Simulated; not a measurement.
## Simulated XPS, UPS and emission spectra of LaScO3

What would valence photoemission of LaScO3 look like, and what sets its shape? Spin–orbit coupling is left out of the bands throughout.

Method: DFT, PBE, plane-wave PAW, default files, scalar-relativistic, in the first sound run; inputs show where later runs differ.

## Step 1: Set-up

The structure is orthorhombic, space group Pnma (No. 62). The conventional cell has a = 5.791 Å, b = 8.095 Å, c = 5.680 Å, α = 90.00°, β = 90.00°, γ = 90.00°. Nearest to La lie 8 O at 2.38 to 2.89 Å. Sc has 6 O at 2.08 to 2.12 Å nearest. Nearest to O lie 2 Sc at 2.10 Å and 2 La at 2.38 to 2.56 Å. Nearest to O lie 2 Sc at 2.08 to 2.12 Å and 3 La at 2.42 to 2.89 Å. Farther neighbours and most contacts between anions are not listed.

## Step 2: The base run

The base run gives the projected DOS, from which the spectra are built. The DOS is taken on a denser mesh than the density.

The input, input.yaml:

```yaml
crystal:
  lattice:
    - [5.7907, 0.0, 0.0]
    - [0.0, 8.0945, 0.0]
    - [0.0, 0.0, 5.6803]
  atoms:
    - { symbol: La, position: [0.4572, 0.25, 0.49] }
    - { symbol: La, position: [0.5428, 0.75, 0.51] }
    - { symbol: La, position: [0.0428, 0.75, 0.99] }
    - { symbol: La, position: [0.9572, 0.25, 0.01] }
    - { symbol: Sc, position: [0.0, 0.5, 0.5] }
    - { symbol: Sc, position: [0.0, 0.0, 0.5] }
    - { symbol: Sc, position: [0.5, 0.5, 0.0] }
    - { symbol: Sc, position: [0.5, 0.0, 0.0] }
    - { symbol: O, position: [0.0277, 0.25, 0.5968] }
    - { symbol: O, position: [0.9723, 0.75, 0.4032] }
    - { symbol: O, position: [0.4723, 0.75, 0.0968] }
    - { symbol: O, position: [0.5277, 0.25, 0.9032] }
    - { symbol: O, position: [0.2042, 0.4479, 0.2073] }
    - { symbol: O, position: [0.7958, 0.9479, 0.7927] }
    - { symbol: O, position: [0.2958, 0.5521, 0.7073] }
    - { symbol: O, position: [0.7042, 0.0521, 0.2927] }
    - { symbol: O, position: [0.7958, 0.5521, 0.7927] }
    - { symbol: O, position: [0.2042, 0.0521, 0.2073] }
    - { symbol: O, position: [0.7042, 0.4479, 0.2927] }
    - { symbol: O, position: [0.2958, 0.9479, 0.7073] }
kpoints:
  mp_grid: { grid: [4, 4, 4] }
  band_path:
    path:
      - [0.0, 0.0, 0.0]
      - [0.5, 0.0, 0.0]
      - [0.5, 0.5, 0.0]
      - [0.0, 0.5, 0.0]
      - [0.0, 0.0, 0.0]
      - [0.0, 0.0, 0.5]
      - [0.5, 0.0, 0.5]
      - [0.5, 0.5, 0.5]
      - [0.0, 0.5, 0.5]
      - [0.0, 0.0, 0.5]
    npoints: 6
scf:
  occupations: { method: fermi_dirac, width: 0.02 }
  n_extra_bands: 40
hamiltonian:
  xc: pbe
  pseudopotentials: { kind: paw }
output:
  forces: true
  stress: true
  dos:
    projected:
      site_lists:
        La1: [0, 1, 2, 3]
        Sc5: [4, 5, 6, 7]
        O9: [8, 9, 10, 11]
        O13: [12, 13, 14, 15, 16, 17, 18, 19]
    de: 0.05
    e_range: [-36, 12]
    nscf_kmesh: { grid: [6, 6, 8] }
  fatbands: true
  write_density: true
  write_potential: true
  elf: true
  volumetric_format: npy
```

Run with:

```console
> dft run input.yaml --threads 4 --pin off --max-ram 8192MiB --backend cpu --events-out ev --progress --plain --runs-dir out
```

Numbers of over 12 decimals in the logs are rounded to 6 here.

The program printed:

```text
La: projections on atomic orbitals take those of the free atom [Kr 4d10] 4f0 5s2 5p6 5d1 6s2, of charge +0.00 (hamiltonian.pseudopotentials.projection_atoms); the dataset's partial waves leave at most 1.9e-5 of an orbital's norm unspanned inside its sphere
scf.n_extra_bands = 40 over 80 filled bands (N_el = 160.0): the run solves 120 bands
Engine: dft, aarch64-unknown-linux-gnu
Pseudopotentials: kind: paw
Pseudopotential: La, paw, valence charge 11, recommended cutoff 420 eV (normal), La.paw
Pseudopotential: Sc, paw, valence charge 11, recommended cutoff 420 eV (normal), Sc.paw
Pseudopotential: O, paw, valence charge 6, recommended cutoff 420 eV (normal), O.paw
Functional definition: PBE
  parameter kappa = 0.804
  parameter beta = 0.066725
  exchange = pbe_x(kappa = kappa, mu = beta*pi^2/3)
  correlation = pbe_c(beta = beta)
Crystal: 20 atoms, lattice volume = 266.252 Å³
Basis set: ecut = 420 eV, 5247 PW (Γ), exchange–correlation on 80×120×80 points (8 copies of the dense FFT grid, shifted against one another)
Bands: 120, of which v1, the nominal top of the filled ones, is band 80 counted from 1 (79 counted from 0)
Symmetry: 8 space group operations
Space group: Pnma (ITA 62), of the structure as read, at distance tolerance 6.4e-5 Å
k-points: 27 of 64
Non-local potential: La, projectors of the file, l = 0: 3, l = 1: 2, l = 2: 2, l = 3: 3
Non-local potential: Sc, projectors of the file, l = 0: 3, l = 1: 2, l = 2: 3, l = 3: 1
Non-local potential: O, projectors of the file, l = 0: 2, l = 1: 2, l = 2: 1
PAW form: soft (Blöchl's): semilocal exchange-correlation on the pseudo side does not see the compensation charge
PAW one-centre angular grid: La, 590 points (default); XC on 64 Gauss nodes
PAW one-centre angular grid: Sc, 590 points (default); XC on 64 Gauss nodes
PAW one-centre angular grid: O, 110 points (default); XC on 64 Gauss nodes
Initial density: superposition of atomic densities (neutral atoms: chi_scale 0, normalization atom), corrected by the library's trained network
Initial wavefunctions: pseudopotential atomic-orbital guess
Functional: x = pbe(κ = 0.804, μ = 0.219515), c = pbe(β = 0.066725)
SCF iter   1: F=—  HF=-40393.419698 eV  |F-HF|=—  |Δ(HF+E_count)|=         —  Δρ=2.16e-3  dr2=3.61e-3  ethr=1.77e-3  ⟨swp⟩=4.1  Hψ=11836  notcnv=0  defer=82
preconditioner: auto → Resta (q_TF=auto, 2.506 Å⁻¹)  ε∞=4.3  [insulator: Δε(μ)=3.955 eV  Ē_g=15.079 eV  σ=0.020 eV  W_gap=1.00  n_scr=66 (ndim 8)  ℏωp=27.3 eV  f_vac=0.000  D(μ)=0.00/eV (n_scr^D=0)  ε∞_Penn≈4.3]
SCF iter   2: F=—  HF=-40393.423223 eV  |F-HF|=—  |Δ(HF+E_count)|=   3.52e-3  Δρ=1.17e-3  dr2=1.06e-3  ethr=2.26e-6  ⟨swp⟩=2.0  Hψ=5981  notcnv=0  defer=472
SCF iter   3: F=—  HF=-40393.425156 eV  |F-HF|=—  |Δ(HF+E_count)|=   1.93e-3  Δρ=3.03e-4  dr2=1.80e-4  ethr=6.61e-7  ⟨swp⟩=2.0  Hψ=3926  notcnv=0  defer=472
SCF iter   4: F=—  HF=-40393.425150 eV  |F-HF|=—  |Δ(HF+E_count)|=   5.96e-6  Δρ=8.09e-5  dr2=1.40e-5  ethr=1.12e-7  ⟨swp⟩=2.0  Hψ=3913  notcnv=0  defer=472
SCF iter   5: F=—  HF=-40393.424463 eV  |F-HF|=—  |Δ(HF+E_count)|=   6.87e-4  Δρ=2.24e-5  dr2=1.16e-6  ethr=8.75e-9  ⟨swp⟩=2.0  Hψ=4207  notcnv=0  defer=472
SCF iter   6: F=-40393.424464 eV  HF=-40393.424464 eV  |F-HF|=4.44e-8  |Δ(HF+E_count)|=   1.04e-6  Δρ=4.99e-6  dr2=6.37e-8  ethr=6.25e-11  ⟨swp⟩=13.7  Hψ=24588  notcnv=0
SCF 1 converged in 6 iterations: F = -40393.424464 eV  dr2 = 6.37e-8
  greatest PAW one-centre occupation: 0.998 electrons in one spin orbital (limit 2), on the Sc atom at site 6 (counted from 0), in its partial waves of l = 0
NSCF: frozen V_eff on 55 k-points
NSCF: frozen V_eff on 80 k-points
SCF converged after 6 iterations
Free energy (F): -40393.424464 eV
Harris-Foulkes:  -40393.424464 eV  (|F-HF|=4.44e-8)
Internal energy: -40393.424464 eV  (E = F + TS)
E sigma→0 (E₀):  -40393.424464 eV
Fermi energy:    11.966256 eV
--- Per-component energies (eV) ---
  E_band       = -444.124728
  E_kinetic    = 3938.086133
  E_local      = -7775.147141  (includes V_loc(G=0)·N_el)
  E_nonlocal   = 1273.944684
  E_hartree    = 2760.777472
  E_xc         = -1878.977728
  E_vxc        = -2261.660973  (∫ρ·V_xc dr)
  E_paw        = -27381.104879  (= ΣΔE_a)
  E_vpaw       = -1140.937609  (= ΣTr[D̂ρ^β])
  E_aug_tail   = 0.029464  (compensation charges beyond the density's cutoff)
  E_ewald      = -11331.032468
  E_smearing   = -0.000000  (= −TS)
  E_closure    = -0.000000  (closes the sum)
  Σ components = -40393.424464   (vs F -40393.424464, Δ=0.00e0)
--- Forces (eV/Å), atoms counted from 1 ---
  atom   1  La    -0.01340956     0.00000000    -0.06201819
  atom   2  La     0.01340956     0.00000000     0.06201819
  atom   3  La     0.01340956     0.00000000    -0.06201819
  atom   4  La    -0.01340956     0.00000000     0.06201819
  atom   5  Sc    -0.00000000     0.00000000     0.00000000
  atom   6  Sc    -0.00000000     0.00000000     0.00000000
  atom   7  Sc    -0.00000000     0.00000000     0.00000000
  atom   8  Sc     0.00000000     0.00000000     0.00000000
  atom   9  O      0.12637129     0.00000000     0.13998559
  atom  10  O     -0.12637129     0.00000000    -0.13998559
  atom  11  O     -0.12637129     0.00000000     0.13998559
  atom  12  O      0.12637129     0.00000000    -0.13998559
  atom  13  O      0.04631235    -0.06246246    -0.15880886
  atom  14  O     -0.04631235    -0.06246246     0.15880886
  atom  15  O     -0.04631235     0.06246246    -0.15880886
  atom  16  O      0.04631235     0.06246246     0.15880886
  atom  17  O     -0.04631235     0.06246246     0.15880886
  atom  18  O      0.04631235     0.06246246    -0.15880886
  atom  19  O      0.04631235    -0.06246246     0.15880886
  atom  20  O     -0.04631235    -0.06246246    -0.15880886
  max |Σ_I F_I| component: 8.33e-17 eV/Å
--- Stress (GPa, compression-positive) ---
        2.071009       0.000000       0.000000
        0.000000       2.494124       0.000000
        0.000000       0.000000       2.614047
  P = ⅓ Tr σ = 2.3931 GPa (23.931 kbar)
--- Band table (eV; the first three rows and the last of 27) ---
  k-point 0: bands = [... 76 lower, 9.7320, 9.8401, 9.9631, 9.9895, 13.9348, 14.1734, 14.3217, 14.6095, ... 36 higher]
  k-point 1: bands = [... 76 lower, 9.6159, 9.8636, 9.8764, 9.9071, 14.0797, 14.3474, 14.4152, 14.6022, ... 36 higher]
  k-point 2: bands = [... 76 lower, 9.6812, 9.6812, 9.8410, 9.8410, 14.3727, 14.3727, 14.5679, 14.5679, ... 36 higher]
  k-point 26: bands = [... 76 lower, 9.7200, 9.7200, 9.7200, 9.7200, 14.4246, 14.4246, 14.4246, 14.4246, ... 36 higher]
```

Elapsed: 80 s, on 4 threads of Arm Neoverse V2, shared host; peak memory 2.1 GiB.

This step gave:

| Quantity | Value |
| --- | --- |
| free energy | -40393.4245 eV |
| Fermi energy | 11.97 eV |
| symmetry operations | 8 |
| pressure | 2.393 GPa |
| gap on the k-mesh | 3.945 eV |
| zero of energy | valence-band maximum |
| share of occupied states in no projected shell | 0.0026 of the occupied states in the window |
| gap on the path | 3.945 eV |
| least direct gap on the path | 3.945 eV |
| valence top on path | 0 eV |

The electronic bands at the labelled points (eV, zero at the valence-band maximum; v1 is the highest filled band, c1 the lowest empty one):

| point | v4 | v3 | v2 | v1 | c1 | c2 | c3 | c4 |
| --- | --- | --- | --- | --- | --- | --- | --- | --- |
| Γ | -0.26 | -0.15 | -0.03 | 0.00 | 3.94 | 4.18 | 4.33 | 4.62 |
| halfway | -0.40 | -0.21 | -0.16 | -0.14 | 4.16 | 4.37 | 4.53 | 4.62 |
| X | -0.43 | -0.43 | -0.11 | -0.11 | 4.46 | 4.46 | 4.58 | 4.58 |
| halfway | -0.43 | -0.43 | -0.16 | -0.16 | 4.49 | 4.49 | 4.58 | 4.58 |
| S | -0.28 | -0.28 | -0.28 | -0.28 | 4.55 | 4.55 | 4.55 | 4.55 |
| halfway | -0.31 | -0.31 | -0.28 | -0.28 | 4.39 | 4.39 | 4.58 | 4.58 |
| Y | -0.24 | -0.24 | -0.17 | -0.17 | 4.24 | 4.24 | 4.53 | 4.53 |
| halfway | -0.25 | -0.21 | -0.18 | -0.05 | 4.05 | 4.32 | 4.32 | 4.62 |
| Γ | -0.26 | -0.15 | -0.03 | 0.00 | 3.94 | 4.18 | 4.33 | 4.62 |
| halfway | -0.37 | -0.13 | -0.11 | -0.08 | 4.09 | 4.36 | 4.43 | 4.61 |
| Z | -0.31 | -0.31 | -0.15 | -0.15 | 4.38 | 4.38 | 4.58 | 4.58 |
| halfway | -0.37 | -0.37 | -0.14 | -0.14 | 4.27 | 4.27 | 4.58 | 4.58 |
| U | -0.30 | -0.30 | -0.23 | -0.23 | 4.19 | 4.19 | 4.58 | 4.58 |
| halfway | -0.31 | -0.31 | -0.21 | -0.21 | 4.28 | 4.28 | 4.54 | 4.54 |
| R | -0.27 | -0.27 | -0.27 | -0.27 | 4.43 | 4.43 | 4.43 | 4.43 |
| halfway | -0.38 | -0.38 | -0.19 | -0.19 | 4.43 | 4.43 | 4.48 | 4.48 |
| T | -0.29 | -0.29 | -0.15 | -0.15 | 4.46 | 4.46 | 4.47 | 4.47 |
| halfway | -0.22 | -0.22 | -0.18 | -0.18 | 4.39 | 4.39 | 4.55 | 4.55 |
| Z | -0.31 | -0.31 | -0.15 | -0.15 | 4.38 | 4.38 | 4.58 | 4.58 |

Of the projections kept (La s, La d, La f, Sc s, Sc d, O p, not projected), the largest for each band there; the rest of the weight can lie on other orbitals:

| point | v4 | v3 | v2 | v1 | c1 | c2 | c3 | c4 |
| --- | --- | --- | --- | --- | --- | --- | --- | --- |
| Γ | O p 0.90 | O p 0.91 | O p 0.97 | O p 0.95 | Sc d 0.57 | Sc d 0.57 | Sc d 0.69 | La f 0.69 |
| X | O p 0.92 | O p 0.92 | O p 0.92 | O p 0.92 | La f 0.53 | La f 0.53 | La f 0.60 | La f 0.60 |
| S | O p 0.91 | O p 0.91 | O p 0.91 | O p 0.91 | La f 0.55 | La f 0.55 | La f 0.55 | La f 0.55 |
| Y | O p 0.92 | O p 0.92 | O p 0.94 | O p 0.94 | Sc d 0.53 | Sc d 0.53 | La f 0.52 | La f 0.52 |
| Γ | O p 0.90 | O p 0.91 | O p 0.97 | O p 0.95 | Sc d 0.57 | Sc d 0.57 | Sc d 0.69 | La f 0.69 |
| Z | O p 0.89 | O p 0.89 | O p 0.92 | O p 0.92 | La f 0.44 | La f 0.44 | La f 0.59 | La f 0.59 |

The DOS has structure finer than the step of the table below, so its rows give means over 2 eV, whole bins alone (the curve runs from -31.4 to 5.61 eV). Peaks (eV: height): total -29.9: 69.6, -25.5: 132, -13.5: 37.4, 5.0: 110; O 2p -2.3: 26.7, -2.0: 27.3, -0.7: 27.3, -0.2: 30.8; La 5p -16.2: 4.53, -13.5: 33.2, -12.9: 17.2; Sc 3d -2.3: 4.31, 4.8: 8.22, 5.5: 12.4; La 5d -2.3: 3.48, -2.0: 3.18, 4.8: 4.20, 5.5: 4.07.

* holds the states left over by the projection beside any projected weight of its own, shared among the starred shells. DOS against E, zero at the valence-band maximum; means over each step; 7 of 13 lines; values in states/eV/cell:

| E (eV) | total | O 2p | La 5p | Sc 3d | La 5d | O 2s | La 6p* |
| --- | --- | --- | --- | --- | --- | --- | --- |
| -30 | 4.00 | 0.0606 | 1.4e-4 | 0.0377 | 0.0355 | 0.0130 | 0 |
| -28 | 0 | 0 | 0 | 0 | 0 | 0 | 0 |
| -26 | 12.0 | 0.169 | 0.00421 | 0.00518 | 0.0577 | 0.171 | 0 |
| -24 | 0 | 0 | 0 | 0 | 0 | 0 | 0 |
| -22 | 0 | 0 | 0 | 0 | 0 | 0 | 0 |
| -20 | 0 | 0 | 0 | 0 | 0 | 0 | 0 |
| -18 | 0.0938 | 5.6e-4 | 0.0190 | 0.00365 | 0.00135 | 0.0538 | 0 |
| -16 | 11.9 | 0.0727 | 1.76 | 0.440 | 0.526 | 8.18 | 0 |
| -14 | 6.65 | 0.233 | 5.64 | 0.0730 | 0.0477 | 0.619 | 0 |
| -12 | 5.35 | 0.126 | 3.97 | 0.0377 | 0.0502 | 1.13 | 0 |
| -10 | 0 | 0 | 0 | 0 | 0 | 0 | 0 |
| -8 | 0 | 0 | 0 | 0 | 0 | 0 | 0 |
| -6 | 0 | 0 | 0 | 0 | 0 | 0 | 0 |
| -4 | 2.29 | 1.61 | 0 | 0.214 | 0.257 | 0.0117 | 0.0139 |
| -2 | 22.5 | 17.3 | 0 | 2.04 | 1.83 | 0.0910 | 0.367 |
| 0 | 11.2 | 10.0 | 0 | 0.252 | 0.323 | 0.0355 | 0.206 |
| 2 | 0 | 0 | 0 | 0 | 0 | 0 | 0 |
| 4 | 16.6 | 0.411 | 0 | 2.47 | 1.00 | 0.0461 | 0.0460 |

This run's widths, added to any smearing of the DOS itself: Gaussian 0.35 eV, Lorentzian 0.1 eV plus 0.05 an eV of depth. Table of intensity by binding energy, zero at the valence-band maximum; values in % of the maximum within 13 eV:

| binding energy (eV) | 21.2 eV | 40.8 eV | 1486.7 eV | 5414.7 eV | 9251.7 eV |
| --- | --- | --- | --- | --- | --- |
| 0 | 30.8 | 32.9 | 3.30 | 0.849 | 0.648 |
| 2 | 99.6 | 99.7 | 15.1 | 4.60 | 3.21 |
| 4 | 2.84 | 2.90 | 1.01 | 0.601 | 0.563 |
| 6 | 0.487 | 0.635 | 0.877 | 0.695 | 0.687 |
| 8 | 0.207 | 0.477 | 1.42 | 1.22 | 1.21 |
| 10 | 0.115 | 0.786 | 3.32 | 3.02 | 3.00 |
| 12 | - | 5.79 | 27.4 | 26.6 | 26.6 |
| 14 | - | 8.75 | 40.8 | 40.1 | 40.0 |
| 16 | - | 16.3 | 66.2 | 40.1 | 36.0 |
| 18 | - | 1.80 | 8.22 | 5.36 | 4.99 |
| 20 | - | 0.464 | 3.30 | 1.94 | 1.84 |
| 22 | - | 0.226 | 4.15 | 1.84 | 1.68 |
| 24 | - | 0.137 | 14.8 | 4.56 | 3.42 |
| 26 | - | - | 56.8 | 15.5 | 10.5 |
| 28 | - | - | 10.9 | 8.81 | 10.9 |
| 30 | - | - | 31.0 | 44.4 | 60.6 |

Maxima picked by a test of local sharpness, so broad peaks and shoulders can be missing; peaks within 0.45 eV of a curve's cut are left out. Valence peaks, by row:

| photon energy (eV) | binding energy (eV) | height (% of the maximum within 13 eV) | main shell | its share (%) |
| --- | --- | --- | --- | --- |
| 21.2 | 2.07 | 100 | O 2p | 79.72 |
| 21.2 | 0.6195 | 87.67 | O 2p | 92.98 |
| 40.8 | 16.02 | 16.26 | O 2s | 64.27 |
| 40.8 | 13.17 | 21.44 | La 5p | 77.21 |
| 40.8 | 2.02 | 100 | O 2p | 86.87 |
| 40.8 | 0.6195 | 93.03 | O 2p | 95.06 |
| 1487 | 29.87 | 31.8 | La 5s | 92.25 |
| 1487 | 25.52 | 77.82 | Sc 3p | 96.7 |
| 1487 | 16.02 | 66.28 | O 2s | 69.87 |
| 1487 | 13.12 | 101.6 | La 5p | 87.18 |
| 1487 | 2.12 | 15.36 | La 5d | 53.18 |
| 1487 | 0.7195 | 10.65 | O 2p | 39.85 |
| 5415 | 29.87 | 45.45 | La 5s | 98.21 |
| 5415 | 25.52 | 20.26 | Sc 3p | 88.38 |
| 5415 | 16.07 | 40.26 | O 2s | 49.63 |
| 5415 | 13.17 | 102.6 | La 5p | 94.64 |
| 5415 | 2.17 | 4.761 | La 5d | 62.4 |
| 9252 | 29.87 | 61.97 | La 5s | 99.03 |
| 9252 | 25.57 | 12.89 | Sc 3p | 77.81 |
| 9252 | 16.07 | 36.3 | La 5p | 52.31 |
| 9252 | 13.17 | 102.7 | La 5p | 95.71 |

The intensity has structure finer than the step of the table below, so its rows give means over 2 eV, whole bins alone (the curve runs from -31.4 to 1.41 eV). Peaks (eV: height): Sc L-alpha -16.0: 15.6, -2.2: 99.6; O K -2.0: 97.4, -0.7: 99.5; O K, E along x -1.9: 97.8; O K, E along y -2.2: 94.5, -0.7: 104; O K, E along z -2.0: 102, -0.6: 100.

Shapes are the site's partial DOS without matrix elements, which overweights lines from ligand s bands. The intensity by emission energy less the core level's binding energy, zero at the valence-band maximum; means over each step; values in % of the unpolarised maximum:

| emission energy less the core level's binding energy (eV) | Sc L-alpha | O K | O K, E along x | O K, E along y | O K, E along z |
| --- | --- | --- | --- | --- | --- |
| -30 | 0.815 | 0.192 | 0.186 | 0.166 | 0.226 |
| -28 | 0.289 | 0.124 | 0.120 | 0.117 | 0.136 |
| -26 | 0.233 | 0.471 | 0.454 | 0.471 | 0.489 |
| -24 | 0.176 | 0.203 | 0.199 | 0.202 | 0.209 |
| -22 | 0.212 | 0.0669 | 0.0656 | 0.0657 | 0.0693 |
| -20 | 0.439 | 0.0621 | 0.0611 | 0.0605 | 0.0646 |
| -18 | 2.27 | 0.118 | 0.114 | 0.119 | 0.122 |
| -16 | 11.2 | 0.349 | 0.342 | 0.333 | 0.373 |
| -14 | 3.72 | 0.967 | 0.982 | 0.743 | 1.18 |
| -12 | 1.88 | 0.712 | 0.668 | 0.699 | 0.771 |
| -10 | 0.418 | 0.209 | 0.206 | 0.205 | 0.216 |
| -8 | 0.394 | 0.298 | 0.296 | 0.297 | 0.299 |
| -6 | 0.756 | 0.681 | 0.678 | 0.687 | 0.678 |
| -4 | 10.4 | 9.78 | 9.75 | 10.2 | 9.39 |
| -2 | 68.3 | 76.4 | 78.3 | 74.9 | 76.1 |
| 0 | 11.4 | 46.4 | 44.6 | 48.0 | 46.8 |

Sums over each group's atoms; left-over states aren't shared out by site. Site centres, by row:

| group | element | shell | occupied states | centre of occupied part (eV) | centre up to the window's top (eV) |
| --- | --- | --- | --- | --- | --- |
| La1 | La | 5s | 7.46 | -29.87 | -29.87 |
| La1 | La | 6s | 1.458 | -10.58 | -9.053 |
| La1 | La | 5p | 22.78 | -13.6 | -13.6 |
| La1 | La | 5d | 6.255 | -5.471 | -1.581 |
| La1 | La | 4f | 1.15 | -2.478 | 4.828 |
| Sc5 | Sc | 4s | 1.639 | -12.32 | -11.82 |
| Sc5 | Sc | 3p | 23.1 | -25.53 | -25.53 |
| Sc5 | Sc | 3d | 6.207 | -4.818 | 0.9799 |
| O9 | O | 2s | 6.859 | -15.57 | -15.35 |
| O9 | O | 2p | 19.68 | -1.943 | -1.722 |
| O13 | O | 2s | 13.76 | -15.52 | -15.29 |
| O13 | O | 2p | 39.41 | -1.877 | -1.674 |

Window up to 5.6 eV. Shell moments, by row:

| element | shell | occupied states an atom | centre of occupied part (eV) | rms width of occupied part (eV) | centre up to the window's top (eV) | rms width up to the window's top (eV) |
| --- | --- | --- | --- | --- | --- | --- |
| La | 5s | 1.865 | -29.87 | 0.02935 | -29.87 | 0.02935 |
| La | 6s | 0.3645 | -10.58 | 8.856 | -9.053 | 9.609 |
| La | 5p | 5.695 | -13.6 | 1.227 | -13.6 | 1.227 |
| La | 6p* | 0.2934 | -1.451 | 0.824 | -0.7434 | 2.15 |
| La | 5d | 1.564 | -5.471 | 6.676 | -1.581 | 7.321 |
| La | 4f | 0.2875 | -2.478 | 4.239 | 4.828 | 1.292 |
| O | 2s | 1.718 | -15.54 | 2.465 | -15.31 | 3.25 |
| O | 2p | 4.924 | -1.899 | 2.784 | -1.69 | 2.988 |
| Sc | 4s | 0.4098 | -12.32 | 8.881 | -11.82 | 9.218 |
| Sc | 3p | 5.774 | -25.53 | 0.08449 | -25.53 | 0.08449 |
| Sc | 4p* | 0.2593 | -8.264 | 7.109 | -6.866 | 7.85 |
| Sc | 3d | 1.552 | -4.818 | 5.977 | 0.9799 | 6.146 |

Shapes are the site's partial DOS without matrix elements, which overweights lines from ligand s bands. Emission peaks, by row:

| line | energy (eV) | height (%) |
| --- | --- | --- |
| Sc L-alpha | -15.97 | 15.61 |
| Sc L-alpha | -2.22 | 100 |
| O K | -2.92 | 52.85 |
| O K | -2.02 | 97.41 |
| O K | -0.6695 | 100 |
| O K, E along x | -2.97 | 51.93 |
| O K, E along x | -1.92 | 98.27 |
| O K, E along x | -0.6695 | 94.9 |
| O K, E along x | -0.3195 | 87.38 |
| O K, E along y | -2.92 | 54.16 |
| O K, E along y | -2.17 | 94.73 |
| O K, E along y | -0.6695 | 104.6 |
| O K, E along z | -2.87 | 52.67 |
| O K, E along z | -2.02 | 102.5 |
| O K, E along z | -0.6195 | 100.7 |

[end of part 1 of 4]

[Logs are printed without paths, hosts, clocks, repeated set-up lines and the standing remarks that a program may print on its own settings, such as how far it seeks lower states.]

[Hosts, paths, dates, database ids (printed as entryN), source tags and the programs' standing remarks are cut or masked in the printed files.]

[Maps of the electrostatic potential energy from the program leave out the sawtooth potential of an applied field or a dipole correction, so their vacuum need not be flat; work functions include it.]

[Peak lists hold at most the 14 tallest peaks of each spectrum; further lines can be left out.]
